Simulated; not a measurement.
# LaVO3: which magnetic order is lowest

Does LaVO3 prefer parallel or opposed moments?

Main program and level: unnamed code; PBEsol with U = 3.2 eV on V d; plane-wave spin-polarised DFT, collinear, default PAW files, self-consistent single point.

### 1. Set-up

The structure is orthorhombic, space group Pnma (No. 62). Conventional cell: a = 5.558 Å, b = 7.834 Å, c = 5.549 Å, α = 90.00°, β = 90.00°, γ = 90.00°. Nearest to La lie 9 O at 2.41 to 3.05 Å. V has 6 O at 2.00 to 2.01 Å nearest. O has 2 V at 2.00 Å and 3 La at 2.41 to 3.05 Å nearest. Nearest to O lie 2 V at 2.00 to 2.01 Å and 3 La at 2.45 to 2.77 Å. Farther neighbours and most contacts between anions are not listed.

### 2. Order 1, typed as ferro ++++

The first start has every moment pointing the same way.

input.yaml reads:

```yaml
crystal:
  lattice:
    - [5.5581, 0.0, 0.0]
    - [0.0, 7.83421, 0.0]
    - [0.0, 0.0, 5.54862]
  atoms:
    - { symbol: La, position: [0.0318, 0.25, 0.9954] }
    - { symbol: La, position: [0.4682, 0.75, 0.4954] }
    - { symbol: La, position: [0.5318, 0.25, 0.5046] }
    - { symbol: La, position: [0.9682, 0.75, 0.0046] }
    - { symbol: V, position: [0.5, 0.0, 0.0], spin: 2.0 }
    - { symbol: V, position: [0.0, 0.0, 0.5], spin: 2.0 }
    - { symbol: V, position: [0.0, 0.5, 0.5], spin: 2.0 }
    - { symbol: V, position: [0.5, 0.5, 0.0], spin: 2.0 }
    - { symbol: O, position: [0.4876, 0.25, 0.0724] }
    - { symbol: O, position: [0.0124, 0.75, 0.5724] }
    - { symbol: O, position: [0.9876, 0.25, 0.4276] }
    - { symbol: O, position: [0.5124, 0.75, 0.9276] }
    - { symbol: O, position: [0.2848, 0.0392, 0.7168] }
    - { symbol: O, position: [0.2152, 0.9608, 0.2168] }
    - { symbol: O, position: [0.7848, 0.4608, 0.7832] }
    - { symbol: O, position: [0.7152, 0.5392, 0.2832] }
    - { symbol: O, position: [0.7152, 0.9608, 0.2832] }
    - { symbol: O, position: [0.7848, 0.0392, 0.7832] }
    - { symbol: O, position: [0.2152, 0.5392, 0.2168] }
    - { symbol: O, position: [0.2848, 0.4608, 0.7168] }
magnetization:
  spin_polarized: true
kpoints:
  mp_grid: { grid: [6, 4, 6] }
hamiltonian:
  xc: pbesol
  hubbard: { sites: [{ species: V, l: d, u_eff: 3.2 }] }
scf:
  occupations: { method: fermi_dirac, width: 0.02 }
checkpoint:
  write: ground.run
  compress: false
  write_wavefunctions: false
  write_every: 100000
```

Command:

```
> dft run input.yaml --threads 32 --pin off --max-ram 92160MiB --backend cuda --events-out ev --progress --plain --runs-dir out --max-vram 78GiB
```

Numbers of over 12 decimals in the logs are rounded to 6 here.

What it wrote:

```text
La: projections on atomic orbitals take those of the free atom [Kr 4d10] 4f0 5s2 5p6 5d1 6s2, of charge +0.00 (hamiltonian.pseudopotentials.projection_atoms); the dataset's partial waves leave at most 1.9e-5 of an orbital's norm unspanned inside its sphere
V: projections on atomic orbitals take those of the free atom [Ne] 3s2 3p6 3d3 4s2, of charge +0.00 (hamiltonian.pseudopotentials.projection_atoms); the dataset's partial waves leave at most 5.8e-7 of an orbital's norm unspanned inside its sphere
O: projections on atomic orbitals take those of the free atom [He] 2s2 2p4, of charge +0.00 (hamiltonian.pseudopotentials.projection_atoms); the dataset's partial waves leave at most 1.9e-8 of an orbital's norm unspanned inside its sphere
Engine: dft, aarch64-unknown-linux-gnu
Pseudopotentials: kind: paw
Pseudopotential: La, paw, valence charge 11, recommended cutoff 420 eV (normal), La.paw
Pseudopotential: V, paw, valence charge 13, recommended cutoff 420 eV (normal), V.paw
Pseudopotential: O, paw, valence charge 6, recommended cutoff 420 eV (normal), O.paw
Functional definition: PBEsol
  exchange = pbesol_x
  correlation = pbesol_c
[...]
Crystal: 20 atoms, lattice volume = 241.605 Å³
Basis set: ecut = 420 eV, 4751 PW (Γ)
Bands: 108, of which v1, the nominal top of the filled ones, is band 84 counted from 1 (83 counted from 0)
Symmetry: 8 space group operations
Space group: Pnma (ITA 62), of the structure as read, at distance tolerance 6.2e-5 Å
Magnetic group: BNS 62.441 (UNI 539), of the structure as read, at distance tolerance 6.2e-5 Å
k-points: 48 of 144
Non-local potential: La, projectors of the file, l = 0: 3, l = 1: 2, l = 2: 2, l = 3: 3
Non-local potential: V, projectors of the file, l = 0: 3, l = 1: 2, l = 2: 3, l = 3: 1
Non-local potential: O, projectors of the file, l = 0: 2, l = 1: 2, l = 2: 1
PAW form: soft (Blöchl's): semilocal exchange-correlation on the pseudo side does not see the compensation charge
PAW frozen core: La, regenerated for the run's functional, and the local potential with it (the file was generated under x = pbe(κ = 0.804, μ = 0.219515), c = pbe(β = 0.066725))
PAW frozen core: V, regenerated for the run's functional, and the local potential with it (the file was generated under x = pbe(κ = 0.804, μ = 0.219515), c = pbe(β = 0.066725))
PAW frozen core: O, regenerated for the run's functional, and the local potential with it (the file was generated under x = pbe(κ = 0.804, μ = 0.219515), c = pbe(β = 0.066725))
PAW one-centre angular grid: La, 590 points (default); XC on 64 Gauss nodes
PAW one-centre angular grid: V, 590 points (default); XC on 64 Gauss nodes
PAW one-centre angular grid: O, 110 points (default); XC on 64 Gauss nodes
Initial density: superposition of atomic densities (chi_scale 0.1, normalization cell, long waves kept (reshape's long-wave potential 0.00 eV rms))
Starting moments: Σ|m| = 8 μB on 4 of 20 sites
Initial wavefunctions: pseudopotential atomic-orbital guess
[...]
Functional: x = pbesol(κ = 0.804, μ = 0.123457), c = pbesol(β = 0.046)
SCF iter   1: F=—  HF=-42933.949700 eV  |F-HF|=—  |Δ(HF+E_count)|=         —  Δρ=4.24e-2 (↑4.24e-2 ↓2.77e-2)  dr2=8.41e0  dr2_m=5.11e-1  M=8.000 μB ∫|m|=9.196 μB  β_m=1.00  ethr=3.10e-3  ⟨swp⟩=4.2  Hψ=33848  notcnv=0
preconditioner: auto → Kerker (q_TF=auto, 2.568 Å⁻¹)  [metal: Δε(μ)=0.002 eV  Ē_g=10.317 eV  σ=0.020 eV  W_gap=0.02  n_scr=66 (ndim 8)  ℏωp=27.0 eV  f_vac=0.000  D(μ)=14.40/eV (n_scr^D=128)]
spin=Collinear: Kerker preconditioning applied to the charge; magnetization (m = ρ↑ − ρ↓) channel mixes plain (no charge-response kernel on spin).
SCF iter   2: F=—  HF=-42933.996359 eV  |F-HF|=—  |Δ(HF+E_count)|=   4.67e-2  Δρ=1.78e-2 (↑1.78e-2 ↓1.62e-2)  dr2=2.14e0  dr2_m=2.33e-2  M=8.000 μB ∫|m|=9.166 μB  β_m=1.00  ethr=3.10e-3  ⟨swp⟩=3.1  Hψ=18084  notcnv=0  defer=959
[...]
SCF iter  15: F=—  HF=-42936.278801 eV  |F-HF|=—  |Δ(HF+E_count)|=   2.40e-1  Δρ=1.80e-2 (↑1.80e-2 ↓5.13e-3)  dr2=4.21e-1  dr2_m=9.28e-2  M=8.000 μB ∫|m|=8.592 μB  β_m=0.30  ethr=1.80e-6  ⟨swp⟩=3.3  Hψ=20053  notcnv=0  defer=1121
Mixer restart at iter 15: flushing history
[...]
SCF 1 converged in 80 iterations: F = -42936.555245 eV  dr2 = 2.41e-8
[...]
SCF 2 converged in 36 iterations: F = -42935.488918 eV  dr2 = 3.42e-8
[...]
SCF converged after 80 iterations
[...]
E_paw        = -27490.649401  (= ΣΔE_a)
  E_vpaw       = -1476.512126  (= ΣTr[D̂ρ^β])
  E_aug_tail   = 0.030354  (compensation charges beyond the density's cutoff)
  E_ewald      = -13010.970539
  E_core_change = 1.700209  (= ΣΔE_core)
  E_smearing   = -0.000000  (= −TS)
  E_closure    = 0.000000  (closes the sum)
  Σ components = -42936.555245   (vs F -42936.555245, Δ=0.00e0)
--- Band table (eV; the first three rows and the last of 96) ---
  k-point 0 ↑: bands = ["-51.7129", "-51.7121", "-51.7119", "-51.7115", "-25.9252", "-25.9147", "-25.9096", "-25.8994", "-25.6514", "-25.6476", "-25.6349", "-25.6299", "-25.5235", "-25.5192", "-25.5098", "-25.5055", "-18.6067", "-18.5380", "-18.4837", "-18.4297", "-6.2487", "-5.5832", "-5.5824", "-5.4061", "-5.3081", "-5.1957", "-4.8742", "-4.8723", "-4.8508", "-4.8155", "-4.6204", "-4.5890", "-2.4586", "-2.3819", "- [...]
  k-point 1 ↑: bands = ["-51.7128", "-51.7121", "-51.7120", "-51.7116", "-25.9241", "-25.9137", "-25.9106", "-25.9004", "-25.6502", "-25.6463", "-25.6359", "-25.6310", "-25.5234", "-25.5196", "-25.5096", "-25.5059", "-18.5973", "-18.5309", "-18.4901", "-18.4364", "-6.1805", "-5.7512", "-5.6828", "-5.3929", "-5.1757", "-5.1378", "-5.0681", "-4.9358", "-4.7726", "-4.7536", "-4.6445", "-4.6255", "-2.4265", "-2.3959", "- [...]
  k-point 2 ↑: bands = ["-51.7127", "-51.7121", "-51.7120", "-51.7117", "-25.9213", "-25.9135", "-25.9109", "-25.9032", "-25.6470", "-25.6429", "-25.6387", "-25.6340", "-25.5228", "-25.5207", "-25.5090", "-25.5068", "-18.5727", "-18.5181", "-18.5023", "-18.4549", "-5.9865", "-5.9198", "-5.8569", "-5.3683", "-5.3566", "-5.1171", "-5.1058", "-4.9551", "-4.7255", "-4.7157", "-4.6987", "-4.6403", "-2.3629", "-2.3517", "- [...]
  k-point 47 ↓: bands = ["-49.8811", "-49.8811", "-49.8811", "-49.8811", "-24.5140", "-24.5140", "-24.5140", "-24.5140", "-23.7475", "-23.7475", "-23.7475", "-23.7475", "-23.4101", "-23.4101", "-23.4101", "-23.4101", "-18.4894", "-18.4894", "-18.4894", "-18.4894", "-5.9535", "-5.9535", "-5.9535", "-5.9535", "-5.0789", "-5.0789", "-5.0789", "-5.0789", "-4.5850", "-4.5850", "-4.5850", "-4.5850", "-2.0780", "-2.0780", " [...]
Occupation matrices written to <dir>
```

The job ended after 100 s (1 × NVIDIA GB200 with 32 threads of Arm Neoverse V2, shared host; peak memory 5.1 GiB).

Site moment by atom:

| atom | site moment (μB) |
| --- | --- |
| La1 | 0.02 |
| La2 | 0.02 |
| La3 | 0.02 |
| La4 | 0.02 |
| V5 | 1.50 |
| V6 | 1.50 |
| V7 | 1.50 |
| V8 | 1.50 |
| O9 | 0.01 |
| O10 | 0.01 |
| O11 | 0.01 |
| O12 | 0.01 |
| O13 | 0.00 |
| O14 | 0.00 |
| O15 | 0.00 |
| O16 | 0.00 |
| O17 | 0.00 |
| O18 | 0.00 |
| O19 | 0.00 |
| O20 | 0.00 |

The run ends ferromagnetic, with moments up to 1.50 μB.

### 3. Start 2: antiferro +−+−

Opposed moments come next; the k mesh has the same density, so that energies compare.

The shells start from the occupation matrices of the lowest run so far, in the hope that the orders share one orbital state.

input.yaml reads:

```yaml
crystal:
  lattice:
    - [5.5581, 0.0, 0.0]
    - [0.0, 7.83421, 0.0]
    - [0.0, 0.0, 5.54862]
  atoms:
    - { symbol: La, position: [0.0318, 0.25, 0.9954] }
    - { symbol: La, position: [0.4682, 0.75, 0.4954] }
    - { symbol: La, position: [0.5318, 0.25, 0.5046] }
    - { symbol: La, position: [0.9682, 0.75, 0.0046] }
    - { symbol: V, position: [0.5, 0.0, 0.0], spin: 2.0 }
    - { symbol: V, position: [0.0, 0.0, 0.5], spin: -2.0 }
    - { symbol: V, position: [0.0, 0.5, 0.5], spin: 2.0 }
    - { symbol: V, position: [0.5, 0.5, 0.0], spin: -2.0 }
    - { symbol: O, position: [0.4876, 0.25, 0.0724] }
    - { symbol: O, position: [0.0124, 0.75, 0.5724] }
    - { symbol: O, position: [0.9876, 0.25, 0.4276] }
    - { symbol: O, position: [0.5124, 0.75, 0.9276] }
    - { symbol: O, position: [0.2848, 0.0392, 0.7168] }
    - { symbol: O, position: [0.2152, 0.9608, 0.2168] }
    - { symbol: O, position: [0.7848, 0.4608, 0.7832] }
    - { symbol: O, position: [0.7152, 0.5392, 0.2832] }
    - { symbol: O, position: [0.7152, 0.9608, 0.2832] }
    - { symbol: O, position: [0.7848, 0.0392, 0.7832] }
    - { symbol: O, position: [0.2152, 0.5392, 0.2168] }
    - { symbol: O, position: [0.2848, 0.4608, 0.7168] }
magnetization:
  spin_polarized: true
kpoints:
  mp_grid: { grid: [6, 4, 6] }
hamiltonian:
  xc: pbesol
  hubbard:
    occupation_matrices:
      a4_more:
        matrix:
          - [0.7545, 0.1177, -0.3001, -0.1016, 0.0079]
          - [0.1177, 0.2968, -0.0721, -0.0255, -0.0666]
          - [-0.3001, -0.0721, 0.3361, 0.0883, 0.0203]
          - [-0.1016, -0.0255, 0.0883, 0.272, -0.0651]
          - [0.0079, -0.0666, 0.0203, -0.0651, 0.9591]
      a4_less:
        matrix:
          - [0.118, -0.0276, 0.0251, 0.0465, -0.0006]
          - [-0.0276, 0.2023, -0.0008, 0.0106, 0.027]
          - [0.0251, -0.0008, 0.1069, 0.0264, 0.0001]
          - [0.0465, 0.0106, 0.0264, 0.1787, 0.0064]
          - [-0.0006, 0.027, 0.0001, 0.0064, 0.0879]
      a5_more:
        matrix:
          - [0.7545, -0.1177, 0.3001, -0.1016, 0.0079]
          - [-0.1177, 0.2968, -0.0721, 0.0255, 0.0666]
          - [0.3001, -0.0721, 0.3361, -0.0883, -0.0203]
          - [-0.1016, 0.0255, -0.0883, 0.272, -0.0651]
          - [0.0079, 0.0666, -0.0203, -0.0651, 0.9591]
      a5_less:
        matrix:
          - [0.118, 0.0276, -0.0251, 0.0465, -0.0006]
          - [0.0276, 0.2023, -0.0008, -0.0106, -0.027]
          - [-0.0251, -0.0008, 0.1069, -0.0264, -0.0001]
          - [0.0465, -0.0106, -0.0264, 0.1787, 0.0064]
          - [-0.0006, -0.027, -0.0001, 0.0064, 0.0879]
      a6_more:
        matrix:
          - [0.7545, -0.1177, -0.3001, -0.1016, -0.0079]
          - [-0.1177, 0.2968, 0.0721, 0.0255, -0.0666]
          - [-0.3001, 0.0721, 0.3361, 0.0883, -0.0203]
          - [-0.1016, 0.0255, 0.0883, 0.272, 0.0651]
          - [-0.0079, -0.0666, -0.0203, 0.0651, 0.9591]
      a6_less:
        matrix:
          - [0.118, 0.0276, 0.0251, 0.0465, 0.0006]
          - [0.0276, 0.2023, 0.0008, -0.0106, 0.027]
          - [0.0251, 0.0008, 0.1069, 0.0264, -0.0001]
          - [0.0465, -0.0106, 0.0264, 0.1787, -0.0064]
          - [0.0006, 0.027, -0.0001, -0.0064, 0.0879]
      a7_more:
        matrix:
          - [0.7545, 0.1177, 0.3001, -0.1016, -0.0079]
          - [0.1177, 0.2968, 0.0721, -0.0255, 0.0666]
          - [0.3001, 0.0721, 0.3361, -0.0883, 0.0203]
          - [-0.1016, -0.0255, -0.0883, 0.272, 0.0651]
          - [-0.0079, 0.0666, 0.0203, 0.0651, 0.9591]
      a7_less:
        matrix:
          - [0.118, -0.0276, -0.0251, 0.0465, 0.0006]
          - [-0.0276, 0.2023, 0.0008, 0.0106, -0.027]
          - [-0.0251, 0.0008, 0.1069, -0.0264, 0.0001]
          - [0.0465, 0.0106, -0.0264, 0.1787, -0.0064]
          - [0.0006, -0.027, 0.0001, -0.0064, 0.0879]
    sites:
      - { site: 4, l: d, u_eff: 3.2, starting_ns: [{ spin: up, occupation_matrix: a4_more }, { spin: down, occupation_matrix: a4_less }] }
      - { site: 5, l: d, u_eff: 3.2, starting_ns: [{ spin: up, occupation_matrix: a5_less }, { spin: down, occupation_matrix: a5_more }] }
      - { site: 6, l: d, u_eff: 3.2, starting_ns: [{ spin: up, occupation_matrix: a6_more }, { spin: down, occupation_matrix: a6_less }] }
      - { site: 7, l: d, u_eff: 3.2, starting_ns: [{ spin: up, occupation_matrix: a7_less }, { spin: down, occupation_matrix: a7_more }] }
scf:
  occupations: { method: fermi_dirac, width: 0.02 }
  lower_state_search: "off"
checkpoint:
  write: ground.run
  compress: false
  write_wavefunctions: false
  write_every: 100000
```

What it wrote:

```text
[...]
concurrent solve slots: 28 of 32 are kept, ahead of what memory takes: no pass of the eigensolver takes more rounds on 28
[...]
Crystal: 20 atoms, lattice volume = 241.605 Å³
Basis set: ecut = 420 eV, 4751 PW (Γ)
Bands: 108, of which v1, the nominal top of the filled ones, is band 84 counted from 1 (83 counted from 0)
Symmetry: 4 space group operations
[...]
k-points: 56 of 144
[...]
Starting moments: Σ|m| = 8 μB on 4 of 20 sites
Starting magnetic order: altermagnet, d-wave, planar spin-momentum locking; spin-degenerate planes through Γ normal to [0 0 1], [0 1 0] of the run's lattice
[...]
SCF iter   1: F=—  HF=-42936.104416 eV  |F-HF|=—  |Δ(HF+E_count)|=         —  Δρ=4.20e-2 (↑4.20e-2 ↓4.20e-2)  dr2=7.67e0  dr2_m=1.21e0  M=0.000 μB ∫|m|=8.023 μB  β_m=0.30  ethr=3.10e-3  ⟨swp⟩=4.0  Hψ=39698  notcnv=0
[...]
spin=Collinear: Resta preconditioning applied to the charge; magnetization (m = ρ↑ − ρ↓) channel mixes plain (no charge-response kernel on spin).
SCF iter   2: F=—  HF=-42935.847761 eV  |F-HF|=—  |Δ(HF+E_count)|=   2.57e-1  Δρ=2.66e-2 (↑2.66e-2 ↓2.66e-2)  dr2=2.22e0  dr2_m=6.86e-1  M=0.000 μB ∫|m|=7.983 μB  β_m=0.30  ethr=3.10e-3  ⟨swp⟩=2.9  Hψ=18799  notcnv=0  defer=2060
[...]
SCF iter   7: F=—  HF=-42936.581698 eV  |F-HF|=—  |Δ(HF+E_count)|=   3.69e-2  Δρ=3.57e-3 (↑3.57e-3 ↓3.57e-3)  dr2=2.68e-4  dr2_m=2.81e-2  M=0.000 μB ∫|m|=7.996 μB  β_m=0.30  ethr=8.23e-7  ⟨swp⟩=2.7  Hψ=19881  notcnv=0  defer=2226
[...]
spin-set hold released at iteration 7 (site moments contracting): the magnetisation degrees of freedom join the quasi-Newton model from the next iteration; the mixer history was flushed
SCF iter   8: F=—  HF=-42936.601457 eV  |F-HF|=—  |Δ(HF+E_count)|=   1.98e-2  Δρ=2.62e-3 (↑2.62e-3 ↓2.62e-3)  dr2=1.74e-4  dr2_m=1.51e-2  M=0.000 μB ∫|m|=7.995 μB  β_m=0.65  ethr=1.59e-7  ⟨swp⟩=2.9  Hψ=24122  notcnv=0  defer=2226
[...]
SCF iter  12: F=—  HF=-42936.627320 eV  |F-HF|=—  |Δ(HF+E_count)|=   1.49e-3  Δρ=2.12e-4 (↑2.12e-4 ↓2.12e-4)  dr2=9.73e-5  dr2_m=4.97e-5  M=0.000 μB ∫|m|=7.979 μB  β_m=0.36  ethr=7.43e-8  ⟨swp⟩=3.0  Hψ=24484  notcnv=0  defer=2226
[...]
iter 31 met the thresholds in force, and the SCF goes on: an eigenvalue changes by 0.23 meV, over its tolerance of 0.07 meV (output.eigenvalues, Limitations)
[...]
SCF iter  32: F=-42936.635349 eV  HF=-42936.635349 eV  |F-HF|=5.78e-9  |Δ(HF+E_count)|=   2.28e-8  Δρ=1.22e-6 (↑1.21e-6 ↓1.22e-6)  dr2=2.56e-9  dr2_m=1.57e-9  M=0.000 μB ∫|m|=7.987 μB  ethr=8.42e-12  ⟨swp⟩=2.0  Hψ=41512  notcnv=0
SCF 1 converged in 32 iterations: F = -42936.635349 eV  dr2 = 2.56e-9
[...]
SCF converged after 32 iterations
an eigenvalue changed by more than its tolerance at an iteration that met the thresholds in force, so the SCF went on 1 time: the last check found none over its tolerance
Magnetization: 0.0000 μB (84.0000 up, 84.0000 down)
Absolute magnetization: 7.9939 μB (∫|ρ↑−ρ↓|, with the PAW one-centre terms)
[...]
Per-site moments (μB) at R_I (Å): [(-4.632099189517507e-8, 0.994399), (-4.632099188214003e-8, 0.994399), (-4.632099180530091e-8, 0.994399), (-4.632099182442485e-8, 0.994399), (1.463536, 0.824399), (-1.463535, 0.824399), (1.463536, 0.824399), (-1.463535, 0.824399), (-5.6373710758953054e-8, 0.825212), (-5.637371086383171e-8, 0.825212), (-5.637371080101279e-8, 0.825212), (-5.637371065779232e-8, 0.825212), (-0.010312, 0.824399), (0.010312, 0.824399), (-0.010312, 0.824399), (0 [...]
Free energy (F): -42936.635349 eV
[...]
Internal energy: -42936.635349 eV  (E = F + TS)
E sigma→0 (E₀):  -42936.635349 eV
Fermi energy:    13.735633 eV
[...]
--- Specified on-site occupations, and those of the state reported ---
  electrons in the specified blocks: 13.2492 specified, 13.2609 found
  site 5 (l=d) ↓: largest change of an orbital's occupation 0.2327; electrons 2.6185 specified, 2.5893 found; spectral distance 0.0282
[...]
site 4 (l=d) ↑: largest change of an orbital's occupation 0.2327; electrons 2.6185 specified, 2.5893 found; spectral distance 0.0282
[...]
Occupation matrices written to <dir>
```

Elapsed: 14 s, on 1 × NVIDIA GB200 with 32 threads; peak memory 1.7 GiB; 3.8 min of CPU time.

Site moment by atom:

| atom | site moment (μB) |
| --- | --- |
| La1 | 0.00 |
| La2 | 0.00 |
| La3 | 0.00 |
| La4 | 0.00 |
| V5 | 1.46 |
| V6 | -1.46 |
| V7 | 1.46 |
| V8 | -1.46 |
| O9 | 0.00 |
| O10 | 0.00 |
| O11 | 0.00 |
| O12 | 0.00 |
| O13 | -0.01 |
| O14 | 0.01 |
| O15 | -0.01 |
| O16 | 0.01 |
| O17 | -0.01 |
| O18 | 0.01 |
| O19 | -0.01 |
| O20 | 0.01 |

The run ends antiferromagnetic, with moments up to 1.46 μB, 4.01 meV an atom below the first run in free energy.

(Continued in part 2 of 3.)

[Logs and program files are shortened in this print: banners, set-up blocks, solver, clock and traceback lines can be left out without a mark of their own.]

[Logs are printed without paths, hosts, clocks, repeated set-up lines and the standing remarks that a program may print on its own settings, such as how far it seeks lower states.]

[Hosts, paths, dates, database ids (printed as entryN), source tags and the programs' standing remarks are cut or masked in the printed files.]

[Where a cell is said to come from a database of computed structures, the database is the Materials Project.]
